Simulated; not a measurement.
## The hydrogen on a lattice site H_N in GaN (P6_3mc) at charge +1

How does the lattice of GaN (P6_3mc) respond to H_N at charge +1, and which states lie at the filling edge? The model is a cell of 72 host atoms with 1 N taken out and 1 H put in.

Calculated with an electronic-structure code; plane-wave PAW DFT, r2SCAN and HSE06; relaxation and single points of a defect supercell at fixed charge in a uniform background.

## Step 1: The structure

The cell holds 72 atoms: 36 Ga, 35 N and 1 H. Its edges and angles: a = 9.550 Å, b = 9.550 Å, c = 10.368 Å, α = 90.0°, β = 90.0°, γ = 120.0°. It derives from GaN (space group P6_3mc). Nearest the centre at fractional (0.556, 0.444, 0.438): H35 at 0.00 Å, Ga26 at 1.95 Å, Ga58 at 1.95 Å, Ga34 at 1.95 Å, Ga33 at 1.95 Å, N28 at 3.18 Å, N32 at 3.18 Å, N60 at 3.18 Å. The cell carries charge +1.

Structure file:

```xyz
72
Lattice="9.5498 0.0000 0.0000 -4.7749 8.2704 0.0000 0.0000 0.0000 10.3677" Properties=species:S:1:pos:R:3 pbc="T T T"
Ga    1.5916    0.9189    2.5873
Ga    0.0000    1.8378    5.1792
N     1.5916    0.9189    4.5405
N     0.0000    1.8378    1.9486
Ga    1.5916    0.9189    7.7711
Ga    0.0000    1.8378   10.3630
N     1.5916    0.9189    9.7243
N     0.0000    1.8378    7.1324
Ga    0.0000    3.6757    2.5873
Ga   -1.5917    4.5947    5.1792
N     0.0000    3.6757    4.5405
N    -1.5917    4.5947    1.9486
Ga    0.0000    3.6757    7.7711
Ga   -1.5917    4.5947   10.3630
N     0.0000    3.6757    9.7243
N    -1.5917    4.5947    7.1324
Ga   -1.5917    6.4325    2.5873
Ga   -3.1833    7.3515    5.1792
N    -1.5917    6.4325    4.5405
N    -3.1833    7.3515    1.9486
Ga   -1.5917    6.4325    7.7711
Ga   -3.1833    7.3515   10.3630
N    -1.5917    6.4325    9.7243
N    -3.1833    7.3515    7.1324
Ga    4.7750    0.9189    2.5873
Ga    3.1832    1.8378    5.1792
N     4.7750    0.9189    4.5405
N     3.1832    1.8378    1.9486
Ga    4.7750    0.9189    7.7711
Ga    3.1832    1.8378   10.3630
N     4.7750    0.9189    9.7243
N     3.1832    1.8378    7.1324
Ga    3.1833    3.6757    2.5873
Ga    1.5916    4.5947    5.1792
H     3.1833    3.6757    4.5405
N     1.5916    4.5947    1.9486
Ga    3.1833    3.6757    7.7711
Ga    1.5916    4.5947   10.3630
N     3.1833    3.6757    9.7243
N     1.5916    4.5947    7.1324
Ga    1.5917    6.4325    2.5873
Ga    0.0000    7.3515    5.1792
N     1.5917    6.4325    4.5405
N     0.0000    7.3515    1.9486
Ga    1.5917    6.4325    7.7711
Ga    0.0000    7.3515   10.3630
N     1.5917    6.4325    9.7243
N     0.0000    7.3515    7.1324
Ga    7.9582    0.9189    2.5873
Ga    6.3666    1.8378    5.1792
N     7.9582    0.9189    4.5405
N     6.3666    1.8378    1.9486
Ga    7.9582    0.9189    7.7711
Ga    6.3666    1.8378   10.3630
N     7.9582    0.9189    9.7243
N     6.3666    1.8378    7.1324
Ga    6.3666    3.6757    2.5873
Ga    4.7749    4.5947    5.1792
N     6.3666    3.6757    4.5405
N     4.7749    4.5947    1.9486
Ga    6.3666    3.6757    7.7711
Ga    4.7749    4.5947   10.3630
N     6.3666    3.6757    9.7243
N     4.7749    4.5947    7.1324
Ga    4.7749    6.4325    2.5873
Ga    3.1833    7.3515    5.1792
N     4.7749    6.4325    4.5405
N     3.1833    7.3515    1.9486
Ga    4.7749    6.4325    7.7711
Ga    3.1833    7.3515   10.3630
N     4.7749    6.4325    9.7243
N     3.1833    7.3515    7.1324
```

The host's dielectric constants go in as inputs: (5.83, 5.83, 6.02) for the electrons alone, (10.10, 10.10, 11.19) with the ions, computed on the host (DFPT, PBEsol).

The cell's shortest repeat is 9.5 Å.

The total moment is held at 1 μB.

## Step 2: Geometry, r2SCAN

Random displacements of about 0.05 Å break the site symmetry at the start, so that the relaxation can reach a distorted minimum if there is one. Forces are taken at one point at (¼, ¼, ¼). The cell holds 1 electron fewer than the neutral one, with a uniform background that keeps it neutral on the whole. The electron count is odd, so at least one spin is unpaired; this run locks the moment at 1 μB.

File qp1_M1.relax/input.yaml:

```yaml
crystal:
  lattice:
    - [3.18327261, 0.0, 0.0]
    - [-1.5916363, 2.75679494, 0.0]
    - [0.0, 0.0, 5.18383173]
  atoms:
    - { symbol: Ga, position: [0.666667, 0.333333, 0.499106] }
    - { symbol: Ga, position: [0.333333, 0.666667, 0.999106] }
    - { symbol: "N", position: [0.666667, 0.333333, 0.875894] }
    - { symbol: "N", position: [0.333333, 0.666667, 0.375894] }
  supercell: [3, 3, 2]
  defects: [{ substitution: { at: 34, symbol: H } }]
total_charge: 1
basis:
  ecutwfc: 500
  xc_grid: 2
hamiltonian:
  xc: r2scan
  pseudopotentials: { kind: paw, paw: { folder: soft_1 } }
kpoints:
  mp_grid: { grid: [1, 1, 1], shift: [0.25, 0.25, 0.25] }
magnetization:
  spin_polarized: true
  initial_magnetization: 1
  spin_locking: { lock_magnetization: hard }
scf:
  occupations: { method: fixed }
  max_iter: 60
output:
  forces: true
  charged_corrections:
    epsilon: [5.83, 5.83, 6.02]
    static_epsilon: [10.1, 10.1, 11.19]
    defect_position: [0.555556, 0.444444, 0.437947]
relax:
  f_tol: 0.02
  max_steps: 60
  random_displacement: { amplitude: 0.05, seed: 1448 }
checkpoint:
  write: "../qp1_M1.relax.run"
  compress: false
  write_wavefunctions: true
  write_every: 100000
```

The run is started by

```
$ dft run input.yaml --threads 32 --pin off --max-ram 84787MiB --backend cuda --events-out ev --progress --plain --runs-dir out --max-vram 78GiB
```

Numbers of over 12 decimals in the logs are rounded to 6 here.

Output:

```text
[... repeated set-up lines and file paths are left out, and long positions are rounded to six places ...]
Warning: This run holds its total moment fixed (magnetization.spin_locking.lock_magnetization: hard) and mixes its density by anderson or broyden (scf.mixing.algorithm, typed or taken by auto). [...]
Engine: dft, aarch64-unknown-linux-gnu
Pseudopotentials: kind: paw
Pseudopotential: Ga, paw, valence charge 13, recommended cutoff 500 eV (meta_gga), soft_1/Ga.paw
Pseudopotential: N, paw, valence charge 5, recommended cutoff 500 eV (meta_gga), soft_1/N.paw
Pseudopotential: H, paw, valence charge 1, recommended cutoff 500 eV (meta_gga), soft_1/H.paw
Functional definition: r2SCAN
  parameter k0 = 0.174
  parameter k1 = 0.065
  parameter a1 = 4.9479
  exchange = r2scan_x(k0 = k0, k1 = k1, a1 = a1)
  correlation = r2scan_c
[...]
Crystal: 72 atoms, lattice volume = 818.845 Å³
Basis set: ecut = 500 eV, 20899 PW (Γ), exchange–correlation on 144×144×160 points (8 copies of the dense FFT grid, shifted against one another)
Bands: 394, of which v1, the nominal top of the filled ones, is band 322 counted from 1 (321 counted from 0)
Symmetry: 1 space group operations
k-points: 1
Non-local potential: Ga, projectors of the file, l = 0: 2, l = 1: 2, l = 2: 3, l = 3: 1
Non-local potential: N, projectors of the file, l = 0: 2, l = 1: 2, l = 2: 1
Non-local potential: H, projectors of the file, l = 0: 2, l = 1: 1
PAW form: soft (Blöchl's): semilocal exchange-correlation on the pseudo side does not see the compensation charge
PAW frozen core: Ga, regenerated for the run's functional (the file was generated under x = pbe(κ = 0.804, μ = 0.219515), c = pbe(β = 0.066725))
PAW frozen core: N, regenerated for the run's functional (the file was generated under x = pbe(κ = 0.804, μ = 0.219515), c = pbe(β = 0.066725))
PAW one-centre angular grid: Ga, 590 points (default); XC on 160 Gauss nodes
PAW one-centre angular grid: N, 302 points (default); XC on 160 Gauss nodes
PAW one-centre angular grid: H, 302 points (default); XC on 160 Gauss nodes
Initial density: superposition of atomic densities (chi_scale 0.1, normalization cell, long waves kept (reshape's long-wave potential 0.27 eV rms))
Starting moments: Σ|m| = 1 μB on 72 of 72 sites
Initial wavefunctions: pseudopotential atomic-orbital guess
[...]
Functional: x = r2scan, c = r2scan; τ floored in thin density (d = 2e-4 eV/Å³)
SCF iter   1: F=—  HF=-150005.052021 eV  |Δ(HF+E_count)|=         —  Δρ=6.03e-2 (↑5.82e-2 ↓6.03e-2)  dr2=8.87e1  dr2_τ=2.44e0  dr2_m=6.93e-2  M=1.000 μB ∫|m|=1.068 μB  Hψ=2066
preconditioner: auto → Resta (q_TF=auto, 2.621 Å⁻¹)  ε∞=4.4  [insulator: Δε(μ)=0.236 eV  Ē_g=17.970 eV  n_scr=236 (ndim 8)  ℏωp=32.9 eV  f_vac=0.000  ε∞_Penn≈4.4]
spin=Collinear: Resta preconditioning applied to the charge; magnetization (m = ρ↑ − ρ↓) channel mixes plain (no charge-response kernel on spin).
SCF iter   2: F=—  HF=-149990.013667 eV  |Δ(HF+E_count)|=    1.50e1  Δρ=3.78e-2 (↑3.78e-2 ↓3.75e-2)  dr2=3.17e1  dr2_τ=1.28e-1  dr2_m=2.60e-3  M=1.000 μB ∫|m|=1.206 μB  Hψ=1495  κ⁻¹=1.0e0(r=1)
[...]
SCF iter  13: F=-149986.915622 eV  HF=-149986.915615 eV  |Δ(HF+E_count)|=   1.50e-5  Δρ=1.58e-5 (↑1.54e-5 ↓1.58e-5)  dr2=3.35e-6  dr2_τ=3.25e-8  dr2_m=6.16e-8  M=1.000 μB ∫|m|=1.173 μB  Hψ=2084
SCF 1 converged in 13 iterations: F = -149986.915622 eV  dr2 = 3.35e-6
  greatest PAW one-centre occupation: 0.994 electrons in one spin orbital (limit 2), on the Ga atom at site 17 (counted from 0), in its partial waves of l = 2
relax step   1: F+E_penalty+E_count = -149986.91562160 eV  Δ(F+E_penalty+E_count) = +0.000e0 eV  max|allowed force component| = 2.029e0 eV/Å  Δτ_max = 0.0000 Å  (13 SCF iters, dr2 threshold 1.00e-5 eV, accepted)
[...]
Starting moments: Σ|m| = 1 μB on 72 of 72 sites; this step starts from the density that it was given
[...]
SCF 2 converged in 8 iterations: F = -149988.627204 eV  dr2 = 3.58e-5
[...]
SCF 3 converged in 8 iterations: F = -149989.107054 eV  dr2 = 6.83e-6
[...]
SCF 4 converged in 8 iterations: F = -149989.239363 eV  dr2 = 4.61e-6
[...]
SCF 5 converged in 7 iterations: F = -149989.325062 eV  dr2 = 1.43e-5
[...]
SCF 6 converged in 8 iterations: F = -149989.352737 eV  dr2 = 2.53e-6
[...]
SCF 7 converged in 8 iterations: F = -149989.371838 eV  dr2 = 1.91e-6
[...]
SCF 8 converged in 7 iterations: F = -149989.382251 eV  dr2 = 4.19e-6
[...]
SCF 9 converged in 9 iterations: F = -149989.372140 eV  dr2 = 1.22e-6
[...]
SCF 10 converged in 11 iterations: F = -149989.379746 eV  dr2 = 2.60e-8
[...]
SCF 11 converged in 10 iterations: F = -149989.384712 eV  dr2 = 2.41e-8
[...]
iter 1 solved again at ethr=3.82e-12 eV; its pass at ethr=3.10e-3 eV (dr2=2.46e-8 eV) is discarded
SCF iter   1: F=—  HF=-149989.384712 eV  |Δ(HF+E_count)|=         —  Δρ=1.00e-6 (↑1.00e-6 ↓9.85e-7)  dr2=2.41e-8  dr2_τ=1.21e-10  dr2_m=1.72e-10  M=1.000 μB ∫|m|=1.128 μB  Hψ=2837
[...]
SCF iter   2: F=-149989.384712 eV  HF=-149989.384712 eV  |Δ(HF+E_count)|=   1.11e-8  Δρ=7.69e-7 (↑7.68e-7 ↓7.69e-7)  dr2=1.44e-8  dr2_τ=6.13e-11  dr2_m=1.05e-11  M=1.000 μB ∫|m|=1.128 μB  Hψ=1440
SCF 12 converged in 2 iterations: F = -149989.384712 eV  dr2 = 1.44e-8
[...]
NSCF: frozen V_eff on 1 k-points
the band table was solved once a step of the walk had ended and its energy, with any forces and stress, was formed, with the checks that follow a solve (2853 applications of the Hamiltonian). They found nothing against the state; [...]
SCF converged after 2 iterations
Stability not checked: this state was not tested for a lower state beside it, because the mixer in use, unlike msr1, does not test its closes by its own steps (another_mixer; see scf.mixing.algorithm and scf.lower_state_search)
Magnetization: 1.0000 μB (322.0000 up, 321.0000 down)
Absolute magnetization: 1.1290 μB (∫|ρ↑−ρ↓|, with the PAW one-centre terms)
Spin contamination: 0.0042 ħ² per cell (⟨S²⟩ above its minimum at these occupations)
Per-site moments (μB) at R_I (Å): [(-0.000239668, 0.798929), (-2.454869094340056e-6, 0.801244), (0.00628539, 0.784811), [... 6 left out ...]
Free energy (F): -149989.384712 eV
Harris-Foulkes:  -149989.384712 eV  (|F-HF|=1.12e-8)
Internal energy: -149989.384712 eV  (E = F + TS)
E sigma→0 (E₀):  -149989.384712 eV
Fermi energy:    10.825864 (↑ 10.825864, ↓ 9.030493) eV
--- Per-component energies (eV) ---
  E_band       = -610.463559
  E_kinetic    = 8527.637331
  E_local      = -51314.908378  (includes V_loc(G=0)·N_el)
  E_nonlocal   = -1948.103783
  E_hartree    = 32528.195669
  E_xc         = -4111.984252
  E_vxc        = -4957.429547  (∫ρ·V_xc dr)
  E_paw        = -76954.786019  (= ΣΔE_a)
  E_vpaw       = -16243.949807  (= ΣTr[D̂ρ^β])
  E_aug_tail   = 0.000793  (compensation charges beyond the density's cutoff)
  E_vtau       = 269.898133  (kinetic-family band-sum trace: ∫τ·v_τ [+ j·A + Jᵃ·Aᵃ] dr)
  E_ewald      = -56690.890952
  E_core_change = -24.545120  (= ΣΔE_core)
  E_smearing   = -0.000000  (= −TS)
  E_closure    = 0.000000  (closes the sum)
  E_deformation_potential = 17.997330  (in the stress; not in F)
  Σ components = -149989.384712   (vs F -149989.384712, Δ=0.00e0)
--- Forces (eV/Å), atoms counted from 1 ---
  atom   1  Ga    -0.00348207    -0.00624840     0.00026114
  atom   2  Ga     0.00054375    -0.00639790     0.00159601
  [... 4 atoms left out ...]
  [... 66 more lines of this table ...]
  max |Σ_I F_I| component: 4.90e-3 eV/Å
--- Charged-cell corrections in eV (Makov–Payne, q = +1.000 e, ε = [10.100, 10.100, 11.190]) ---
  F (periodic)     = -149989.384712  (uncorrected; the corrections below are reported, never added to it)
  E_corr1          = +0.209877  (monopole, q²α_M/2ε̄L, of the cell on which ε is isotropic)
  F Makov-Payne    = -149989.174835  (F + E_corr1; no measured alignment; for a localised charge, not one spread in a band: unchecked)
  no potential alignment in this run, which stands beside a crystal: run the host's input off dft write-host-input, and read the two finished runs by dft place-levels (neither reads a slab, a wire or a sheet, whose cell leaves a vacuum)
--- Band table (eV) ---
  k-point 0 ↑: bands = ["-7.2177", "-7.0194", "-7.0027", "-6.9374", "-6.7959", "-6.7603", "-6.6570", "-6.6375", "-6.5982", "-6.5533", [... rest cut ...]
  k-point 0 ↓: bands = ["-7.2024", "-7.0037", "-6.9891", "-6.9197", "-6.7766", "-6.7491", "-6.6354", "-6.6197", "-6.5851", "-6.5331", [... rest cut ...]
--- Relaxed structure (11 steps of the walk, 9 accepted, 0 SCFs on fresh bases) ---
  F+E_penalty+E_count = -149989.38471194 eV   max|allowed force component| = 1.817e-2 eV/Å
  atoms:
    - { symbol: Ga, position: [0.219452, 0.108136, 0.248432] }
    - { symbol: Ga, position: [0.112945, 0.224967, 0.500673] }
    [... 4 atoms left out ...]
  [... 66 more lines of this table ...]
```

Wall time 15 s (1 × NVIDIA GB200 with 32 threads of Arm Neoverse V2, shared host); peak memory 2.4 GiB; 54 s of CPU time.

Step by step:

```csv
step,energy less that of the first step (eV),largest force component (eV/Å)
1,0.0000,2.0288
2,-1.7116,1.0610
3,-2.1914,0.4209
4,-2.3237,0.5019
5,-2.4094,0.2600
6,-2.4371,0.2194
7,-2.4562,0.1816
8,-2.4666,0.0815
9,-2.4565,0.1300
10,-2.4641,0.1469
11,-2.4691,0.0182
```

Relaxation steps 9, 10 were tried and not accepted.

The atoms that moved most (Å, from the sites as typed, ahead of the random displacement, the mean shift of all atoms taken out):

```csv
atom,dx,dy,dz,length
H35,-0.114,-0.520,-0.373,0.650
Ga33,-0.009,-0.082,-0.158,0.179
Ga34,-0.015,0.118,0.077,0.142
Ga58,-0.003,0.114,0.081,0.140
Ga26,-0.013,-0.125,-0.023,0.128
N28,0.001,-0.073,-0.051,0.089
N11,0.057,0.030,0.021,0.068
N59,-0.052,0.035,0.021,0.066
```

The largest force component ends at 0.0182 eV/Å, within the tolerance of 0.02 eV/Å. The energy fell by 2.47 eV, counted from the randomly displaced start.

Neighbours of H35 at the end:

```csv
atom,distance (Å)
Ga26,1.752
Ga33,1.796
Ga34,2.417
Ga58,2.551
N28,2.664
N3,2.732
N27,2.840
N36,3.004
```

## Step 3: Levels and charges at this geometry

Defect states can disperse in a cell of this size, so the energy is taken again at a 2×2×2 shifted mesh, on the relaxed structure. This run also reports how far each state near the gap is spread, and the spin density at the nuclei.

The sampling is now a 2×2×2 shifted mesh.

File qp1_M1.semi/input.yaml:

```yaml
crystal:
  checkpoint: "../qp1_M1.relax.run"
  host: checkpoint
total_charge: 1
basis:
  ecutwfc: 500
  xc_grid: 2
hamiltonian:
  xc: r2scan
  pseudopotentials: { kind: paw, paw: { folder: soft_1 } }
kpoints:
  mp_grid: { grid: [2, 2, 2], shift: [0.5, 0.5, 0.5] }
magnetization:
  spin_polarized: true
  initial_magnetization: 1
  spin_locking: { lock_magnetization: hard }
scf:
  occupations: { method: fixed }
  max_iter: 60
output:
  forces: true
  charged_corrections:
    epsilon: [5.83, 5.83, 6.02]
    static_epsilon: [10.1, 10.1, 11.19]
    defect_position: [0.555556, 0.444444, 0.437947]
  eigenvalues: true
  eigenstates: { localisation: true }
  efg: {}
checkpoint:
  read: "../qp1_M1.relax.run"
  write: "../qp1_M1.semi.run"
  compress: false
  write_wavefunctions: false
  write_every: 100000
```

Output:

```text
[...]
crystal.checkpoint: the structure is that of <dir>, a `relax` run, at its step 11: its result, under r2scan at a charge of 1 e; 72 atoms read, 0 with a starting moment; crystal.structure_sha256 for this input is
[...]
device memory: the entry about to start is reckoned to put 25.1 GiB on a device that reports 168.6 GiB free (of which the cap on the GPU budget leaves the run 78.0 GiB)
GPU FFT provider: cuFFT
GPU libraries: cuBLAS 13.8.1, cuFFT 12.4.0, cuSOLVER 12.3.2
GPU matrix products: emulated (plane waves: as basis.precision tells), large ones in fixed point in workspaces of 1.00 GiB
Crystal: 72 atoms, lattice volume = 818.845 Å³
Basis set: ecut = 500 eV, 20899 PW (Γ), exchange–correlation on 144×144×160 points (8 copies of the dense FFT grid, shifted against one another)
Bands: 394, of which v1, the nominal top of the filled ones, is band 322 counted from 1 (321 counted from 0)
Symmetry: 1 space group operations
[...]
k-points: 4 of 8 (time reversal used)
[...]
Stability of the state it starts from, as read at its close in the collinear treatment: not read, because the mixer in use, unlike msr1, does not test its closes by its own steps (another_mixer); its run was given moments
[...]
GPU buffer pool allocated for 414720 grid points (all kernels)
GPU transforms: local potential: pruned to the plane-wave sphere, on 72×72×75; band sums: pruned to the plane-wave sphere, on 72×72×80
[...]
SCF iter  11: F=-149987.917719 eV  HF=-149987.917719 eV  |Δ(HF+E_count)|=   1.41e-8  Δρ=1.08e-6 (↑1.05e-6 ↓1.08e-6)  dr2=1.91e-8  dr2_τ=1.47e-10  dr2_m=3.41e-10  M=1.000 μB ∫|m|=1.115 μB  Hψ=7009
SCF 1 converged in 11 iterations: F = -149987.917719 eV  dr2 = 1.91e-8
[...]
this state was not tested for a lower state beside it, because the mixer in use, unlike msr1, does not test its closes by its own steps (another_mixer; see scf.mixing.algorithm and scf.lower_state_search)
SCF converged after 11 iterations
Magnetization: 1.0000 μB (322.0000 up, 321.0000 down)
Absolute magnetization: 1.1169 μB (∫|ρ↑−ρ↓|, with the PAW one-centre terms)
[...]
Per-site moments (μB) at R_I (Å): [(-0.000238829, 0.798929), (-4.3764370292699406e-5, 0.801244), (0.013239, 0.784811), [... 6 left out ...]
Free energy (F): -149987.917719 eV
[...]
Internal energy: -149987.917719 eV  (E = F + TS)
E sigma→0 (E₀):  -149987.917719 eV
Fermi energy:    11.024441 (↑ 11.024441, ↓ 9.238322) eV
[...]
--- Forces (eV/Å), atoms counted from 1 ---
  atom   1  Ga    -0.00504236     0.00231749    -0.07951399
  atom   2  Ga    -0.03537986     0.04582858     0.03550817
  [... 4 atoms left out ...]
  [... 66 more lines of this table ...]
  max |Σ_I F_I| component: 5.41e-3 eV/Å
--- PAW observables at the nuclei: V_zz in 10²¹ V/m², potentials from the cell's mean, atoms counted from 1 ---
  [...]
F Makov-Payne    = n/a  (the rows are of the electrons' constant alone; dft place-levels tells what screens the charge)
[...]
--- Band table (eV; the first three rows and the last of 8) ---
[...]
```

The job ended after 8.7 s (1 × NVIDIA GB200 with 32 threads; peak memory 2.3 GiB; 2.1 min of CPU time).

Under r2SCAN at a 2×2×2 shifted mesh the largest force component on this structure is 0.14 eV/Å, so it isn't at rest in these settings.

States next to the filling edge at the first k-point, on the run's own zero (eigenstates.tsv). The participation number counts the atoms that a state is spread over, of 72; bands count from 0.

```csv
spin,band,energy (eV),occupation,participation,largest share on,share
down,315,8.652,1.00,38.7,N39,0.06
down,316,8.729,1.00,41.2,N47,0.05
down,317,8.758,1.00,41.0,N31,0.05
down,318,8.812,1.00,38.0,N12,0.05
down,319,8.995,1.00,42.7,N51,0.04
down,320,9.053,1.00,41.0,N23,0.04
down,321,11.928,0.00,10.1,Ga58,0.21
down,322,12.651,0.00,12.1,H35,0.18
down,323,12.994,0.00,14.0,Ga34,0.17
down,324,13.462,0.00,65.5,Ga58,0.04
down,325,14.195,0.00,63.1,N39,0.03
up,316,8.713,1.00,41.3,N47,0.05
up,317,8.747,1.00,40.1,N31,0.05
up,318,8.802,1.00,37.8,N12,0.05
up,319,8.983,1.00,42.3,N51,0.04
up,320,9.043,1.00,40.4,N23,0.05
up,321,10.839,1.00,9.3,Ga58,0.22
up,322,12.544,0.00,14.6,H35,0.16
up,323,12.692,0.00,14.3,H35,0.14
up,324,13.402,0.00,68.6,Ga58,0.02
up,325,14.174,0.00,62.8,N39,0.03
up,326,14.211,0.00,63.9,Ga34,0.03
```

Under r2SCAN at the first k-point of a 2×2×2 shifted mesh, the highest filled state is spin up, spread over 9 of 72 atoms, and the lowest empty one, 1.09 eV above it, is spin down, spread over 10 of 72 atoms.

The largest moments in the atoms' spheres: H35 0.06, N64 0.05, N67 0.05, Ga58 0.04, N40 0.04, N43 0.04 μB.

Isotropic hyperfine couplings from the contact spin densities (Fermi contact term with core polarisation, no dipolar part), the largest:

```csv
atom,isotope,distance from the centre (Å),contact spin density (e/Å³),A (MHz)
Ga58,69Ga,2.03,6.75,1076.4
Ga34,69Ga,2.04,4.46,710.3
H35,1H,0.65,0.201,133.1
Ga33,69Ga,2.11,0.764,121.8
Ga26,69Ga,2.06,0.637,101.5
Ga18,69Ga,4.90,0.466,74.3
Ga42,69Ga,4.89,0.372,59.3
Ga10,69Ga,4.91,0.273,43.5
N64,14N,3.24,0.483,23.1
Ga13,69Ga,4.55,0.141,22.4
```

(Part 1 of 2 ends here.)

[Logs are printed without paths, hosts, clocks, repeated set-up lines and the standing remarks that a program may print on its own settings, such as how far it seeks lower states.]

[Hosts, paths, dates, database ids (printed as entryN), source tags and the programs' standing remarks are cut or masked in the printed files.]

[A defect's name tells the site on which it was built; relaxed atoms can leave that site.]

[For some hosts the program warned that the k-mesh of the response run may be too coarse for force constants and the static dielectric constant; such warnings are not shown here.]
